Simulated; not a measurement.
# Preparing Sr2MgMoO6 (I4/m) as a host crystal, part 4 of 4

Before any defect goes in: Sr2MgMoO6 (I4/m) at rest, and how it screens a charge.

Plane-wave PAW DFT, LDA; relaxation of the host's cell and atoms; PAW set soft_1 (the session's first sound run).

So far. Step 3 (Dielectric tensors of the host): The principal values of the electronic dielectric tensor are 4.87, 4.87 and 4.93. The principal values of the static dielectric tensor are 19.23, 22.91 and 22.91.

## (7) Defect free supercell relaxed from displaced atoms

This step: plane-wave PAW DFT, LDA; relaxation of the defect-free supercell from random displacements, a test of the host's stability; PAW set soft_1.

Contents of pristine.rattled/input.yaml:

```yaml
crystal:
  lattice:
    - [5.4676597866, 5.4676597866, 0.0]
    - [-5.4676597866, 5.4676597866, 0.0]
    - [0.0, 0.0, 7.8700511741]
  atoms:
    - { symbol: Sr, position: [0.25, 0.25, 0.25] }
    - { symbol: Sr, position: [0.25, 0.75, 0.75] }
    - { symbol: Sr, position: [0.75, 0.25, 0.75] }
    - { symbol: Sr, position: [0.75, 0.75, 0.25] }
    - { symbol: Sr, position: [0.25, 0.25, 0.75] }
    - { symbol: Sr, position: [0.25, 0.75, 0.25] }
    - { symbol: Sr, position: [0.75, 0.25, 0.25] }
    - { symbol: Sr, position: [0.75, 0.75, 0.75] }
    - { symbol: Mg, position: [0.0, 0.0, 0.5] }
    - { symbol: Mg, position: [0.0, 0.5, 0.0] }
    - { symbol: Mg, position: [0.5, 0.0, 0.0] }
    - { symbol: Mg, position: [0.5, 0.5, 0.5] }
    - { symbol: Mo, position: [0.0, 0.0, 0.0] }
    - { symbol: Mo, position: [0.0, 0.5, 0.5] }
    - { symbol: Mo, position: [0.5, 0.0, 0.5] }
    - { symbol: Mo, position: [0.5, 0.5, 0.0] }
    - { symbol: O, position: [0.0, 0.0, 0.757886136] }
    - { symbol: O, position: [0.0, 0.5, 0.257886136] }
    - { symbol: O, position: [0.5, 0.0, 0.257886136] }
    - { symbol: O, position: [0.5, 0.5, 0.757886136] }
    - { symbol: O, position: [0.0, 0.0, 0.242113864] }
    - { symbol: O, position: [0.0, 0.5, 0.742113864] }
    - { symbol: O, position: [0.5, 0.0, 0.742113864] }
    - { symbol: O, position: [0.5, 0.5, 0.242113864] }
    - { symbol: O, position: [0.2581829296, 0.0419948362, 0.5] }
    - { symbol: O, position: [0.2581829296, 0.5419948362, 0.0] }
    - { symbol: O, position: [0.7581829296, 0.0419948362, 0.0] }
    - { symbol: O, position: [0.7581829296, 0.5419948362, 0.5] }
    - { symbol: O, position: [0.2418170704, 0.4580051638, 0.5] }
    - { symbol: O, position: [0.2418170704, 0.9580051638, 0.0] }
    - { symbol: O, position: [0.7418170704, 0.4580051638, 0.0] }
    - { symbol: O, position: [0.7418170704, 0.9580051638, 0.5] }
    - { symbol: O, position: [0.4580051638, 0.2581829296, 0.0] }
    - { symbol: O, position: [0.4580051638, 0.7581829296, 0.5] }
    - { symbol: O, position: [0.9580051638, 0.2581829296, 0.5] }
    - { symbol: O, position: [0.9580051638, 0.7581829296, 0.0] }
    - { symbol: O, position: [0.0419948362, 0.2418170704, 0.0] }
    - { symbol: O, position: [0.0419948362, 0.7418170704, 0.5] }
    - { symbol: O, position: [0.5419948362, 0.2418170704, 0.5] }
    - { symbol: O, position: [0.5419948362, 0.7418170704, 0.0] }
basis:
  ecutwfc: 420
  xc_grid: 2
hamiltonian:
  xc: lda
  pseudopotentials: { kind: paw, paw: { folder: soft_1 }, xc_functional: pbe }
kpoints:
  mp_grid: { grid: [1, 1, 1] }
scf:
  occupations: { method: fermi_dirac, width: 0.01 }
  max_iter: 80
output:
  forces: true
relax:
  f_tol: 0.01
  max_steps: 120
  random_displacement: { amplitude: 0.08, seed: 3034 }
checkpoint:
  write: "../pristine.rattled.run"
  compress: false
  write_wavefunctions: false
  write_every: 100000
```

Command:

```console
$ dft run input.yaml --threads 4 --pin off --max-ram 15073MiB --backend cpu --events-out ev --progress --plain --runs-dir out
```

Numbers of over 12 decimals in the logs are rounded to 6 here.

What it wrote:

```text
[...]
Crystal: 40 atoms, lattice volume = 470.555 Å³
Basis set: ecut = 420 eV, 9167 PW (Γ), exchange–correlation on 108×108×108 points (8 copies of the dense FFT grid, shifted against one another)
Bands: 200, of which v1, the nominal top of the filled ones, is band 160 counted from 1 (159 counted from 0)
Symmetry: 1 space group operations
k-points: 1
[...]
SCF iter   1: F=—  HF=-67936.682665 eV  |F-HF|=—  |Δ(HF+E_count)|=         —  Δρ=1.04e-1  dr2=1.08e2  ethr=3.10e-3  ⟨swp⟩=8.0  Hψ=1069  notcnv=0  defer=24
[...]
SCF iter   9: F=-67907.272520 eV  HF=-67907.272520 eV  |F-HF|=1.11e-7  |Δ(HF+E_count)|=   9.33e-7  Δρ=4.57e-6  dr2=1.33e-7  ethr=7.81e-10  ⟨swp⟩=4.0  Hψ=663  notcnv=0
SCF 1 converged in 9 iterations: F = -67907.272520 eV  dr2 = 1.33e-7
[...]
relax step   1: F+E_penalty+E_count = -67907.27251971 eV  Δ(F+E_penalty+E_count) = +0.000e0 eV  max|allowed force component| = 2.897e0 eV/Å  Δτ_max = 0.0000 Å  (9 SCF iters, dr2 threshold 2.50e-6 eV, accepted)
[...]
relax step   2: F+E_penalty+E_count = -67908.05677870 eV  Δ(F+E_penalty+E_count) = -7.843e-1 eV  max|allowed force component| = 1.525e0 eV/Å  Δτ_max = 0.1950 Å  (6 SCF iters, dr2 threshold 1.00e-4 eV, accepted)
relax step   3: F+E_penalty+E_count = -67908.73876138 eV  Δ(F+E_penalty+E_count) = -6.820e-1 eV  max|allowed force component| = 5.163e-2 eV/Å  Δτ_max = 0.1346 Å  (6 SCF iters, dr2 threshold 1.00e-4 eV, accepted)
relax step   4: F+E_penalty+E_count = -67908.73876493 eV  Δ(F+E_penalty+E_count) = -3.548e-6 eV  max|allowed force component| = 5.180e-2 eV/Å  Δτ_max = 0.0000 Å  (6 SCF iters, accepted)
relax step   5: F+E_penalty+E_count = -67908.74088438 eV  Δ(F+E_penalty+E_count) = -2.119e-3 eV  max|allowed force component| = 7.326e-3 eV/Å  Δτ_max = 0.0101 Å  (6 SCF iters, dr2 threshold 1.68e-7 eV, accepted)
[...]
SCF iter   6: F=-67908.740884 eV  HF=-67908.740884 eV  |F-HF|=0.00e0  |Δ(HF+E_count)|=  1.46e-11  Δρ=5.99e-9  dr2=1.51e-13  ethr=1.00e-12  ⟨swp⟩=1.0  Hψ=370  notcnv=0
SCF 6 converged in 6 iterations: F = -67908.740884 eV  dr2 = 1.51e-13
relax step   6: F+E_penalty+E_count = -67908.74088440 eV  Δ(F+E_penalty+E_count) = -2.203e-8 eV  max|allowed force component| = 7.314e-3 eV/Å  Δτ_max = 0.0000 Å  (6 SCF iters, accepted)
SCF converged after 6 iterations
Free energy (F): -67908.740884 eV
[...]
Internal energy: -67908.740884 eV  (E = F + TS)
E sigma→0 (E₀):  -67908.740884 eV
Fermi energy:    10.520305 eV
[...]
--- Forces (eV/Å), atoms counted from 1 ---
  atom   1  Sr    -0.00014621     0.00054943     0.00077838
  atom   2  Sr    -0.00069188    -0.00165223     0.00007635
  atom   3  Sr    -0.00026236     0.00045510    -0.00081836
  atom   4  Sr     0.00150453    -0.00002609    -0.00094159
  atom   5  Sr    -0.00020474     0.00120792     0.00047970
  atom   6  Sr     0.00043602    -0.00026800     0.00018166
  atom   7  Sr    -0.00275220    -0.00115810     0.00007594
  atom   8  Sr     0.00232573     0.00137388    -0.00164232
  atom   9  Mg     0.00181248    -0.00049048     0.00046782
  atom  10  Mg    -0.00054673     0.00127020    -0.00040815
  atom  11  Mg    -0.00191867    -0.00011643    -0.00040389
  atom  12  Mg    -0.00060089    -0.00109383     0.00005493
  atom  13  Mo    -0.00127573     0.00014860    -0.00053155
  atom  14  Mo    -0.00122736     0.00016573     0.00137536
  atom  15  Mo    -0.00177500     0.00125378     0.00083076
  atom  16  Mo    -0.00028693    -0.00071075    -0.00066070
  atom  17  O     -0.00116236     0.00180744    -0.00329713
  atom  18  O      0.00246103    -0.00106836    -0.00447496
  atom  19  O      0.00138253     0.00041242    -0.00474246
  atom  20  O     -0.00178954    -0.00008460    -0.00326953
  atom  21  O     -0.00125950     0.00209215     0.00413608
  atom  22  O      0.00054165     0.00018634     0.00308663
  atom  23  O     -0.00034152    -0.00119410     0.00408028
  atom  24  O      0.00032187     0.00046345     0.00383672
  atom  25  O     -0.00564788    -0.00186082     0.00059951
  atom  26  O     -0.00213499    -0.00133674     0.00058057
  atom  27  O     -0.00248181    -0.00098320     0.00038716
  atom  28  O     -0.00426362     0.00018837    -0.00139873
  atom  29  O      0.00569163     0.00170996    -0.00073037
  atom  30  O      0.00434010     0.00052327    -0.00006722
  atom  31  O      0.00311726     0.00067125     0.00080825
  atom  32  O      0.00490282     0.00076820     0.00022787
  atom  33  O      0.00179606    -0.00622718     0.00061370
  atom  34  O      0.00038853    -0.00731376    -0.00011086
  atom  35  O      0.00071597    -0.00648818     0.00025587
  atom  36  O      0.00176640    -0.00444315    -0.00037554
  atom  37  O     -0.00010660     0.00479382     0.00058030
  atom  38  O     -0.00289154     0.00635807    -0.00027531
  atom  39  O      0.00021066     0.00644035    -0.00094167
  atom  40  O      0.00005285     0.00367646     0.00157655
  max |Σ_I F_I| component: 1.94e-7 eV/Å
--- Relaxed structure (6 steps of the walk, 6 accepted, 0 SCFs on fresh bases) ---
  F+E_penalty+E_count = -67908.74088440 eV   max|allowed force component| = 7.314e-3 eV/Å
  atoms:
    - { symbol: Sr, position: [0.251089, 0.250622, 0.248252] }
    - { symbol: Sr, position: [0.251182, 0.750722, 0.748882] }
    - { symbol: Sr, position: [0.751219, 0.250604, 0.749688] }
    - { symbol: Sr, position: [0.751023, 0.750540, 0.250362] }
    - { symbol: Sr, position: [0.250353, 0.251248, 0.748231] }
    - { symbol: Sr, position: [0.250411, 0.751378, 0.248894] }
    - { symbol: Sr, position: [0.750639, 0.251185, 0.249687] }
    - { symbol: Sr, position: [0.750296, 0.751219, 0.750333] }
    - { symbol: Mg, position: [0.000782, 0.000918, 0.499281] }
    - { symbol: Mg, position: [0.000755, 0.500945, -0.000698] }
    - { symbol: Mg, position: [0.500792, 0.000968, -0.000717] }
    - { symbol: Mg, position: [0.500800, 0.500917, 0.499289] }
    - { symbol: Mo, position: [0.000728, 0.000871, -0.000727] }
    - { symbol: Mo, position: [0.000817, 0.500978, 0.499313] }
    - { symbol: Mo, position: [0.500825, 0.000975, 0.499266] }
    - { symbol: Mo, position: [0.500737, 0.500920, -0.000706] }
    - { symbol: O, position: [7.563346191545817e-5, 0.000366, 0.757300] }
    - { symbol: O, position: [-0.001793, 0.500721, 0.257336] }
    - { symbol: O, position: [0.500336, 0.004680, 0.257301] }
    - { symbol: O, position: [0.498573, 0.504692, 0.757323] }
    - { symbol: O, position: [0.001422, 0.001239, 0.241262] }
    - { symbol: O, position: [0.003250, 0.501271, 0.741283] }
    - { symbol: O, position: [0.501195, -0.002679, 0.741243] }
    - { symbol: O, position: [0.502969, 0.497132, 0.241246] }
    - { symbol: O, position: [0.259832, 0.048031, 0.499832] }
    - { symbol: O, position: [0.259762, 0.548218, 0.001552] }
    - { symbol: O, position: [0.759769, 0.048283, -0.000337] }
    - { symbol: O, position: [0.759830, 0.548080, 0.501456] }
    - { symbol: O, position: [0.241767, 0.453696, 0.497199] }
    - { symbol: O, position: [0.241713, 0.953793, -0.001126] }
    - { symbol: O, position: [0.741706, 0.453819, -0.002971] }
    - { symbol: O, position: [0.741790, 0.953769, 0.498688] }
    - { symbol: O, position: [0.453475, 0.260027, -0.003977] }
    - { symbol: O, position: [0.453792, 0.759974, 0.495963] }
    - { symbol: O, position: [0.953725, 0.259948, 0.499897] }
    - { symbol: O, position: [0.953405, 0.759982, -0.000147] }
    - { symbol: O, position: [0.047883, 0.241906, -0.001238] }
    - { symbol: O, position: [0.048093, 0.741876, 0.498700] }
    - { symbol: O, position: [0.547966, 0.241896, 0.502588] }
    - { symbol: O, position: [0.547882, 0.741938, 0.002478] }
```

Wall time 9.7 s (4 threads of Arm Neoverse V2, shared host); peak memory 0.59 GiB; 34 s of CPU time.

Step by step:

```
step  energy less that of the first step (eV)  largest force component (eV/Å)
   1                                   0.0000                          2.8966
   2                                  -0.7843                          1.5247
   3                                  -1.4662                          0.0516
   4                                  -1.4662                          0.0518
   5                                  -1.4684                          0.0073
   6                                  -1.4684                          0.0073
```

The atoms that moved most (Å, from the sites as typed, ahead of the random displacement, the mean shift of all atoms taken out):

```
atom      dx      dy      dz  length
 O33  -0.034  -0.024  -0.026   0.049
 O39   0.033   0.024   0.026   0.048
 O40   0.032   0.023   0.025   0.047
 O34  -0.032  -0.023  -0.026   0.047
 O26  -0.024   0.033   0.018   0.045
 O29   0.024  -0.033  -0.016   0.044
 O31   0.023  -0.033  -0.018   0.044
 O28  -0.023   0.033   0.017   0.044
```

Final coordinates:

```xyz
40
Lattice="5.4677 5.4677 0.0000 -5.4677 5.4677 0.0000 0.0000 0.0000 7.8701" Properties=species:S:1:pos:R:3 pbc="T T T"
Sr    0.0026    2.7432    1.9538
Sr   -2.7313    5.4781    5.8937
Sr    2.7372    5.4776    5.9001
Sr    0.0026    8.2100    1.9704
Sr   -0.0049    2.7426    5.8886
Sr   -2.7391    5.4774    1.9588
Sr    2.7308    5.4776    1.9650
Sr   -0.0050    8.2098    5.9052
Mg   -0.0007    0.0093    3.9294
Mg   -2.7349    2.7431   -0.0055
Mg    2.7329    2.7435   -0.0056
Mg   -0.0006    5.4771    3.9294
Mo   -0.0008    0.0087   -0.0057
Mo   -2.7347    2.7436    3.9296
Mo    2.7330    2.7437    3.9293
Mo   -0.0010    5.4767   -0.0056
O    -0.0016    0.0024    5.9600
O    -2.7476    2.7280    2.0253
O     2.7101    2.7613    2.0250
O    -0.0335    5.4855    5.9602
O     0.0010    0.0145    1.8987
O    -2.7230    2.7586    5.8339
O     2.7550    2.7257    5.8336
O     0.0319    5.4682    1.8986
O     1.1581    1.6833    3.9337
O    -1.5772    4.4178    0.0122
O     3.8902    4.4182   -0.0026
O     1.1578    7.1512    3.9465
O    -1.1588    3.8026    3.9130
O    -3.8934    6.5366   -0.0089
O     1.5741    6.5367   -0.0234
O    -1.1590    9.2707    3.9247
O     1.0577    3.9012   -0.0313
O    -1.6741    6.6365    3.9033
O     3.7933    6.6359    3.9342
O     1.0576    9.3682   -0.0012
O    -1.0609    1.5845   -0.0097
O    -3.7934    4.3193    3.9248
O     1.6735    4.3187    3.9554
O    -1.0610    7.0523    0.0195
```

The relaxation ends 37 meV an atom lower than the displaced start, with a largest force component of 0.0073 eV/Å.

## (8) Results

```json
{
  "primitive cell vectors, lengths": "5.517, 5.517, 5.517 Å",
  "electronic dielectric constant": "principal values (4.87, 4.87, 4.93)",
  "static dielectric constant": "principal values (19.23, 22.91, 22.91)",
  "gap on the k-mesh of the response run (PBEsol)": "2.34 eV",
  "supercell relaxed in its symmetry less the displaced and relaxed one": "0.000 eV",
  "energy an atom at the zone centre alone less that on the dense mesh": "0.034 eV"
}
```

Step 6: From the first step to the last the energy fell by 0.041 eV, and the largest move was 0.042 Å (O32 and 15 other atoms alike). Step 7: The energy fell by 1.468 eV from the randomly displaced start; against the sites as typed, O33 ends farthest off, by 0.05 Å, once the mean shift is taken out. The displaced cell ends within 0.01 eV of the symmetric one relaxed in its symmetry, so no lower structure shows in this supercell. The k-mesh can miss the band edges, so this gap is an upper bound at this level. All at zero temperature.

[Logs are printed without paths, hosts, clocks, repeated set-up lines and the standing remarks that a program may print on its own settings, such as how far it seeks lower states.]

[Hosts, paths, dates, database ids (printed as entryN), source tags and the programs' standing remarks are cut or masked in the printed files.]

[Runs of the host that timed out are not shown.]

[For some hosts the program warned that the k-mesh of the response run may be too coarse for force constants and the static dielectric constant; such warnings are not always shown.]
